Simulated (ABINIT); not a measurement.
# Excitons of BaTe (Fm-3m): kernels and approximations, part 3 of 3

Aim: the absorption spectrum of BaTe (Fm-3m) with electron-hole interaction, and what each part of the kernel does.

ABINIT 10.8.3.22 (patched build); PBE and many-body steps on it, plane waves. Known limits of the many-body steps: not at the basis limit; exchange with frozen shells missing; no spin-orbit coupling; coarse k mesh; bindings not settled in the k mesh.

So far. Step 12 (Empty states on the mesh, 4×4×4 mesh, 27 bands): On this mesh the gap is 1.631 eV.

The database entry behind the starting cell differs from later determinations by our own check (about 0.2 % short), so it need not match the best structure at ambient conditions.

## Step 13: Denser, shifted k mesh (4×4×4)

This step: Bethe-Salpeter equation on PBE with a scissors shift, plane waves, norm-conserving pseudopotentials.

Input file run.abi:

```
acell 3*1.0 Angstrom
rprim 
  -0.000000000000 3.493000000000 3.493000000000
  3.493000000000 -0.000000000000 3.493000000000
  3.493000000000 3.493000000000 -0.000000000000
ntypat 2
znucl 56 52
natom 2
typat 1 2
xred 
  0.000000000000 0.000000000000 0.000000000000
  0.500000000000 0.500000000000 0.500000000000
pp_dirpath "pseudos"
pseudos "Ba.upf, Te.upf"
ecut 34
ngkpt 4 4 4
nshiftk 1
shiftk 0.11 0.21 0.31
kptopt 3
chksymbreak 0
istwfk *1
occopt 1
irdwfk 1
optdriver 99
bs_calctype 1
mbpt_sciss 1.085 eV
bs_loband 11
nband 19
bs_exchange_term 1
bs_coulomb_term 21
bs_coupling 0
bs_algorithm 2
bs_freq_mesh 0 9 0.05 eV
zcut 0.15 eV
ecuteps 3
ecutwfn 17
inclvkb 2
mdf_epsinf 11.44
irdden 1
bs_haydock_niter 300
bs_haydock_tol -0.02 0
indata_prefix "in"
outdata_prefix "out"
tmpdata_prefix "tmp"
```

Command:

```bash
$ abinit run.abi > log
```

Numbers of over 12 decimals in the logs are rounded to 6 here.

The program printed:

```text
.Version 10.8.3.22 of ABINIT. v10.8.2 released Aug 2026.

 Symmetries : space group Fm -3 m (#225); Bravais cF (face-center cubic)
[... echo of the input left out ...]
== DATASET  1 ==================================================================
-   mpi_nproc: 1, omp_nthreads: -1 (-1 if OMP is not activated)

--- !DatasetInfo
iteration_state: {dtset: 1, }
dimensions: {natom: 2, nkpt: 64, mband: 19, nsppol: 1, nspinor: 1, nspden: 1, mpw: 1943, }
cutoff_energies: {ecut:  17.0, pawecutdg:  -1.0, }
[...]
0.0500   6.1932   0.0061   5.0759   0.0025   5.2197   0.0029
   0.1000   6.1962   0.0122   5.0772   0.0050   5.2211   0.0057
[...]
0.4000   6.2576   0.0507   5.1022   0.0203   5.2498   0.0233
   0.4500   6.2754   0.0576   5.1094   0.0230   5.2580   0.0263

== END DATASET(S) ==============================================================
================================================================================

 -outvars: echo values of variables after computation  --------
           etotal      0.0000000000E+00
            nband          19
             nkpt          64
          spgroup         225
 [... the other variables as echoed above ...]

 Calculation completed.
```

This step gave:

```
direct gap of the transition levels : 3.071 eV
transitions in the window           : 1152
Coulomb term of one mesh cell       : 0.2031 eV
```

Mean over the three Cartesian directions of q; broadening 0.15 eV; transition window only. Limits: finite bands, cutoff and mesh; exchange with frozen shells missing; no spin-orbit coupling; exciton not shown settled in the k mesh. ε₂ against photon energy; read off at these points:

```csv
photon energy (eV),BSE,no electron-hole interaction,"Kohn-Sham, no shift"
0.000,0,0,0
0.250,0.0143,0.0125,0.0305
0.500,0.0292,0.0254,0.0642
0.750,0.0456,0.0395,0.105
1.000,0.0645,0.0555,0.161
1.250,0.0875,0.0744,0.248
1.500,0.117,0.098,0.419
1.750,0.158,0.129,0.915
2.000,0.221,0.173,2.84
2.250,0.331,0.242,3.26
2.500,0.582,0.370,3.58
2.750,1.53,0.691,3.71
3.000,3.51,2.04,4.56
3.250,3.03,3.44,5.49
3.500,4.29,3.09,5.23
3.750,3.69,4.15,6.58
4.000,5.81,3.92,7.74
4.050,6.01,4.25,7.94
4.250,5.44,5.75,7.72
4.500,5.66,5.40,8.36
4.750,7.15,6.13,7.04
5.000,7.80,7.31,7.66
5.250,7.91,7.76,7.03
5.400,8.01,7.98,7.54
5.500,7.60,8.26,7.89
5.650,6.79,8.19,8.77
5.750,7.00,7.38,8.43
5.950,7.84,7.17,7.73
6.000,7.68,7.34,7.60
6.250,7.20,7.29,6.64
6.500,8.03,7.59,5.17
6.750,7.37,8.76,4.78
7.000,6.94,7.82,3.44
7.250,5.08,7.09,2.40
7.500,4.85,5.25,2.15
7.750,4.04,5.33,1.78
8.000,2.93,3.81,1.25
8.250,2.40,2.66,1.10
8.500,2.32,2.25,0.682
8.750,2.12,1.88,0.479
9.000,1.72,1.43,0.395
```

## Step 14: Negative scissors

Edit run.abi of step 13 so:

```diff
@@ -15,6 +15,6 @@
 ecut 34
-ngkpt 4 4 4
+ngkpt 2 2 2
 nshiftk 1
-shiftk 0.11 0.21 0.31
-kptopt 3
+shiftk 0 0 0
+kptopt 1
 chksymbreak 0
@@ -25,18 +25,15 @@
 bs_calctype 1
-mbpt_sciss 1.085 eV
+mbpt_sciss -3.0 eV
 bs_loband 11
-nband 19
+nband 17
 bs_exchange_term 1
-bs_coulomb_term 21
+bs_coulomb_term 11
 bs_coupling 0
-bs_algorithm 2
-bs_freq_mesh 0 9 0.05 eV
+bs_algorithm 1
+bs_freq_mesh 0 2 0.05 eV
 zcut 0.15 eV
-ecuteps 3
+ecuteps 3.6
 ecutwfn 17
 inclvkb 2
-mdf_epsinf 11.44
-irdden 1
-bs_haydock_niter 300
-bs_haydock_tol -0.02 0
+irdscr 1
 indata_prefix "in"
```

Command:

```bash
$ abinit run.abi > log
```

The program printed:

```text
.Version 10.8.3.22 of ABINIT. v10.8.2 released Aug 2026.

 Symmetries : space group Fm -3 m (#225); Bravais cF (face-center cubic)
================================================================================
 Values of the parameters that define the memory need of the present run
     intxc =       0    ionmov =       0      iscf =       7    lmnmax =       6
     lnmax =       6     mgfft =      36  mpssoang =       3    mqgrid =    3001
     natom =       2  nloc_mem =       1    nspden =       1   nspinor =       1
    nsppol =       1      nsym =      48    n1xccc =    2501    ntypat =       2
    occopt =       1   xclevel =       2
-    mband =          17        mffmem =           1         mkmem =           3
       mpw =        1964          nfft =       46656          nkpt =           3
================================================================================
  Rough estimation (10% accuracy) of disk space for files :
================================================================================

--------------------------------------------------------------------------------
------------- Echo of variables that govern the present computation ------------
--------------------------------------------------------------------------------
 -outvars: echo values of preprocessed input variables --------
            acell      1.8897261259E+00  1.8897261259E+00  1.8897261259E+00 Bohr

     bs_algorithm           1
     bs_freq_mesh      0.00000000E+00  7.34986444E-02  1.83746611E-03 Hartree
        bs_loband          11
      chksymbreak           0
             ecut      1.70000000E+01 Hartree
          ecuteps      3.60000000E+00 Hartree
          ecutwfn      1.70000000E+01 Hartree
-          fftalg         112
           irdscr           1
[...]
Calculating epsilon_Macro(q-->0,w), along the following directions:
 q = (  1.213073  0.000000  0.000000) [r.l.u.]
 q = (  0.000000  1.213073  0.000000) [r.l.u.]
 q = (  0.000000  0.000000  1.213073) [r.l.u.]
 q = (  0.000000  1.050552  1.050552) [r.l.u.]
 q = (  1.050552  0.000000  1.050552) [r.l.u.]
 q = (  1.050552  1.050552  0.000000) [r.l.u.]
 Number of electrons calculated from density =   25.8915; Expected =   26.0000
 average of density, n =  0.045013
 r_s =    1.7439
 omega_plasma =   20.4655 [eV]

. Writing resonant excitonic Hamiltonian on file out_BSR; file size=   0.00 [Gb].
 Direct diagonalization of the resonant excitonic Hamiltonian, Matrix size= 96
. Using LAPACK sequential version.
 Excitonic eigenvalues in eV up to n=   32
  -0.32938  -0.31704  -0.29958  -0.23030  -0.01039   0.04836   0.05092   0.06181
   0.07906   0.10173   0.10364   0.10588   0.11049   0.12107   0.16058   0.71191
   0.74632   0.79433   0.84770   0.89095   0.91371   1.55590   1.55602   1.56829
   1.60801   1.62838   1.62938   1.76915   1.77129   1.77390   1.78264   1.78786

 First excitonic eigenvalue=   -0.33 [eV]
 Last  excitonic eigenvalue=    4.31 [eV]

 GW  direct gap       0.00  0.00 [eV]
 EXC direct gap       0.01  0.00 [eV]
 EXC binding energy  -0.01  0.00 [eV]

 Excitonic eigenvalues up to the GW energy gap [eV]

 Macroscopic dielectric function:
 omega [eV] <KS_RPA_nlf>  <GW_RPA_nlf>  <BSE>
   0.0000  11.4335   0.0000 -16.9628   0.0000  34.4881  -0.0000
   0.0500  11.4379   0.0264 -13.2446  -8.2001  32.1952   7.5972
   0.1000  11.4508   0.0530  -6.3916 -10.5783  26.1855  12.1894
[...]
0.4000  11.7193   0.2274  -0.6301  -2.3556  19.1112   3.2371
   0.4500  11.7987   0.2611  -1.1509  -2.2011  20.2828   3.7083

 Writing KS-RPA macroscopic dielectric function without local fields to file: out_RPA_NLF_MDF
 Writing GW-RPA macroscopic dielectric function without local fields to file: out_GW_NLF_MDF
 Writing EXC Macroscopic dielectric function to file: out_EXC_MDF

--- !ERROR
message: |
    The integral of the imaginary of dielectric function is negative !!!

--- from the log ---
The integral of the imaginary of dielectric function is negative !!!
```

The run stopped with an error.

The program's words: The integral of the imaginary of dielectric function is negative !!!

The fault put into this input: negative scissors.

## Step 15: The runs together

```csv
run,mesh,transitions,broadening (eV),direct gap (eV),lowest state (eV),binding (eV),mesh cell's term (eV),tallest peak (eV),height
excitons,2×2×2,144,0.15,2.999,2.678,0.321,0.406,2.75,33.6
triplet (no exchange term),2×2×2,144,0.15,2.999,2.557,0.442,0.406,-,-
beyond Tamm-Dancoff,2×2×2,144,0.15,2.999,2.680,0.319,0.406,2.75,30.9
RPA with local fields (no direct term),2×2×2,144,0.15,2.999,-,-,-,4.10,26.9
model screening,2×2×2,144,0.15,2.999,-,-,0.406,2.75,29.3
"denser, shifted k mesh (4×4×4)",4×4×4,1152,0.15,3.071,-,-,0.203,6.50,8.03
"denser, shifted k mesh (4×4×4)",4×4×4,1152,0.15,3.071,-,-,0.203,6.50,8.03
```

## Step 16: Outcome

| Quantity | Value |
| --- | --- |
| excitons | lowest state 2.678 eV (not settled in the k mesh) |
| triplet (no exchange term) | lowest state 2.557 eV (not settled in the k mesh) |
| beyond Tamm-Dancoff | lowest state 2.680 eV (not settled in the k mesh) |
| RPA with local fields (no direct term) | tallest peak 4.1 eV |
| model screening | tallest peak 2.8 eV |
| denser, shifted k mesh (4×4×4) | tallest peak 6.5 eV |
| denser, shifted k mesh (4×4×4) | tallest peak 6.5 eV |

**Reading.** On the 2×2×2 mesh the lowest exciton lies at 2.678 eV, 0.321 eV below the direct gap; one cell of the mesh carries a screened Coulomb term of 0.41 eV, so this binding is not shown settled. Triplet (no exchange term), against «excitons (2×2×2)»: the lowest state moves by −0.121 eV (keys changed: bs_exchange_term and bs_freq_mesh). Triplets are dark. Beyond Tamm-Dancoff, against «excitons (2×2×2)»: the lowest state stays within 0.01 eV (keys changed: bs_coupling and bs_freq_mesh). RPA with local fields (no direct term), against «excitons (2×2×2)»: the tallest peak goes from 2.75 eV to 4.10 eV (keys changed: bs_coulomb_term, bs_algorithm, bs_haydock_niter and bs_haydock_tol). Model screening, against «excitons (2×2×2)»: the tallest peak stays (keys changed: bs_coulomb_term, bs_algorithm, irdscr, mdf_epsinf, irdden, bs_haydock_niter and bs_haydock_tol). Denser, shifted k mesh (4×4×4), against «model screening (2×2×2)»: the tallest peak goes from 2.75 eV to 6.50 eV (keys changed: ngkpt, shiftk, kptopt and ecuteps). Denser, shifted k mesh (4×4×4), against «denser, shifted k mesh (4×4×4)»: the tallest peak stays. For «beyond Tamm-Dancoff» the program prints the energy to 0.01 eV alone, so further digits and smaller shifts mean nothing. A rigid shift treats all transitions alike. In the G0W0 table the openings from the upper filled bands to the empty bands at the same k run from +1.04 to +1.78 eV (median +1.33), where the shift is +1.08 eV, so peaks stand off by such differences. Lines within a few meV of each other can be one level split by numerical noise, or distinct levels. Screening is static and electronic alone, and only transitions inside the band window count. The 2×2×2 mesh is coarse for this cell, which bears on the long-range parts of exchange and screening. The norm-conserving file of at least one element keeps a d shell over frozen s and p shells of the same row. Exchange with those shells is missing from the self-energy, an error of 0.3 to 0.9 eV in cases checked, whose sign depends on which edge lies on those atoms. The many-body steps are scalar-relativistic: spin-orbit coupling is not in them.

[Paths, hosts, dates, memory and timing lines, banners, echoed tables and standing remarks are left out of the program output.]

[Logs are printed without paths, hosts, clocks, repeated set-up lines and the standing remarks that a program may print on its own settings, such as how far it seeks lower states.]

[Runs of the session that timed out or met a known fault of the program may be left out.]

[Hosts, paths, dates, database ids (printed as entryN), source tags and the programs' standing remarks are cut or masked in the printed files.]

[G0W0 gaps are taken among the corrected bands and points alone; a level outside them can change the order at an edge.]

[Where the unnamed code stands beside ABINIT at settings called matched, ABINIT's density can come from a denser mesh and the files from another edition; pairs whose starting gaps differed by over 0.03 eV were left out, so agreement reads better than it is.]
